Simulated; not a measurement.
## Ag (Fm-3m, 1 atom in the cell): vibrational entropy S against temperature, fitted and tested on a withheld row

System: Ag (Fm-3m, 1 atom in the cell), 1 Ag in the cell. Cell as run: a = 2.866, b = 2.866, c = 2.866 Å, angles 60.0, 60.0, 60.0°, 1 atoms. From the study “Ag (Fm-3m, 1 atom in the cell): from the cell to its phonons”.

Method: DFT PBEsol, scalar-relativistic, plane waves, PAW. Settings shared by all rows: cutoff 420 eV, 24×24×24 k-mesh, 4×4×4 q-mesh, Methfessel-Paxton occupations, smearing width 0.2 eV. These are harmonic frequencies at zero temperature: anharmonic shifts, linewidths and thermal expansion are left out.

Harmonic thermodynamic functions per atom, from the density of states. Interpolated from a 4×4×4 q mesh.

Results; the value marked ? is withheld:

```csv
temperature (K),vibrational entropy S (J/mol-atom/K)
0,0.00
50,5.62
100,16.61
200,31.81
300,41.50
400,48.53
500,54.02
600,?
700,62.36
800,65.67
900,68.60
1000,71.22
```

Q: Choose a law, fit it, and give the withheld vibrational entropy S (temperature = 600 K).

**Law.** At high temperature the harmonic entropy is S = 3R [ln(T/θ₀) + 1] + b/T², with kθ₀ the geometric mean of ħω, so S − 3R ln T is a straight line in 1/T² (3R = 24.943 J/(mol K), T in K). Only rows from 300 K up are used. In symbols, S − 3R ln T = c0 + c1 (10⁴/T²), with vibrational entropy S in J/mol-atom/K.

**Fit.** Least squares on 7 rows: the means are 0.0388556 for 10⁴/T² and -100.993 for S − 3R ln T; the sums about the means are Sxx = 0.00819644 and Sxy = 0.0252379. So c1 = Sxy/Sxx = 3.0791 and c0 = -100.993 − c1 × 0.0388556 = -101.113.

```csv
temperature (K),10⁴/T²,S − 3R ln T,computed,fit,computed − fit
300,0.11111,-100.7717,41.50,41.501,-0.001
400,0.0625,-100.9175,48.53,48.527,0.003
500,0.04,-100.9935,54.02,54.024,-0.004
700,0.020408,-101.0462,62.36,62.356,0.004
800,0.015625,-101.0669,65.67,65.672,-0.002
900,0.012346,-101.0749,68.60,68.600,0.000
1000,0.01,-101.0829,71.22,71.221,-0.001
```

The intercept is 3R (1 − ln θ₀), so θ₀ = exp(1 − c0/3R) = 157 K, or 109 cm⁻¹.

**Prediction.** At temperature = 600 K, 10⁴/T² = 0.027778, the fit gives S − 3R ln T = -101.0275, so the law predicts 58.534 J/mol-atom/K. The computed value is 58.53 J/mol-atom/K, within one unit of its last digit of the prediction. The row lies between fitted rows, so this is an interpolation.

Measured cost: 5.3 min on 4 threads of Arm Neoverse V2, shared host (DFPT phonons, PBEsol, Ag, 1 atom, k-mesh 24×24×24, cutoff 420 eV, q-mesh 4×4×4).

[Logs are printed without paths, hosts, clocks, repeated set-up lines and the standing remarks that a program may print on its own settings, such as how far it seeks lower states.]

[Hosts, paths, dates, database ids (printed as entryN), source tags and the programs' standing remarks are cut or masked in the printed files.]
